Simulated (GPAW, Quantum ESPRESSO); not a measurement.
Two runs for the O K edge of atom 3 in KClO3 (R3m). Run A: Quantum ESPRESSO XSpectra, LDA, full core hole (charged cell), 10-atom cell with 5.8 Å between holes, 5×5×5 k points, dipole transitions, Lorentzian half width 0.4 eV. Run B differs in one choice.

Energy from the lowest empty level; intensity scaled to a mean of 1 over the first 20 eV:

```
E (eV)     A     B
  -2.0  0.20  0.15
  -1.0  0.55  0.43
   0.0  3.82  4.38
   1.0  2.38  2.39
   2.0  1.41  1.41
   3.0  0.60  0.56
   4.0  0.63  0.63
   5.0  0.68  0.73
   6.0  0.95  0.92
   7.0  1.12  0.99
   8.0  0.78  0.87
   9.0  0.96  0.90
  10.0  0.87  0.91
  11.0  1.13  0.93
  12.0  0.86  0.85
  13.0  0.78  0.75
  14.0  0.54  0.67
  15.0  0.57  0.65
  16.0  0.63  0.67
  17.0  0.67  0.72
  18.0  0.84  0.77
  19.0  0.96  0.79
  20.0  0.91  0.79
  21.0  0.87  0.77
  22.0  0.77  0.75
  23.0  0.92  0.72
  24.0  0.72  0.68
  25.0  0.61  0.64
  26.0  0.54  0.61
  27.0  0.58  0.59
  28.0  0.51  0.57
  29.0  0.57  0.56
  30.0  0.59  0.55
  31.0  0.57  0.54
  32.0  0.51  0.53
```

**Question.** What was changed?
a) the broadening
b) the k mesh of the field
c) the volume of the cell
d) the radius of the reconstruction

(a): run B changes the broadening from Lorentzian half width 0.4 eV to Lorentzian half width 0.3 eV up to 4 eV, rising linearly to 2.5 eV at 25 eV. The scaled spectrum changes by 13 % r.m.s. The highest intensity below 16 eV goes from 0.2 eV (4.61) to 0.2 eV (5.79). Other settings could leave a like mark; this is the one that was changed.

Wall times in the study that this comes from, which may hold more runs than are used here (LDA, KClO3), on shared hosts:

| program | run | atoms | k-mesh | cutoff | spectrum's k-mesh | empty bands | core hole | hardware | wall time |
| --- | --- | --- | --- | --- | --- | --- | --- | --- | --- |
| Quantum ESPRESSO's pw.x | SCF | 5 | 6×6×6 | 50 Ry | – | – | – | 4 MPI ranks of Arm Neoverse N1 | 49 s |
| Quantum ESPRESSO's xspectra.x | absorption spectrum | 5 | 5×5×5 | 50 Ry | – | – | – | 4 MPI ranks of Arm Neoverse N1 | 2.2 min |
| Quantum ESPRESSO's xspectra.x | a stored spectrum broadened anew | 5 | 5×5×5 | 50 Ry | – | – | – | 1 thread of Arm Neoverse N1 | 7.3 s |
| Quantum ESPRESSO's pw.x | SCF | 10 | 4×4×4 | 50 Ry | – | – | – | 4 MPI ranks of Arm Neoverse N1 | 93 s |
| Quantum ESPRESSO's ld1.x | pseudopotential | 10 | – | – | – | – | FCH | 1 thread of Arm Neoverse N1 | 0.69 s |
| Quantum ESPRESSO's pw.x | SCF | 10 | 4×4×4 | 50 Ry | – | – | FCH | 4 MPI ranks of Arm Neoverse N1 | 1.7 min |
| Quantum ESPRESSO's xspectra.x | absorption spectrum | 10 | 5×5×5 | 50 Ry | – | – | FCH | 4 MPI ranks of Arm Neoverse N1 | 7.6 min |
| Quantum ESPRESSO's xspectra.x | a stored spectrum broadened anew | 10 | 5×5×5 | 50 Ry | – | – | FCH | 1 thread of Arm Neoverse N1 | 7.3 s |
| Quantum ESPRESSO's pw.x | SCF | 10 | 4×4×4 | 50 Ry | – | – | XCH | 4 MPI ranks of Arm Neoverse N1 | 1.7 min |

Each time is that of one step. Some steps read the files of earlier runs, which need not all be listed here.

[Banner, clock and machine lines of the logs are left out without a mark of their own.]

[Logs are printed without paths, hosts, clocks, repeated set-up lines and the standing remarks that a program may print on its own settings, such as how far it seeks lower states.]

[Hosts, paths, dates, database ids (printed as entryN), source tags and the programs' standing remarks are cut or masked in the printed files.]

[Lists of maxima count a maximum above −3 eV only where it reaches 4 % of the highest in the window and stands out from its surroundings by 2 % of it (1.5 % where it reaches 55 %); shoulders and weaker maxima are passed over, and of the rest the first, up to two pre-edge ones and the few strongest are named.]

[This study's Quantum ESPRESSO runs used version 7.5.]
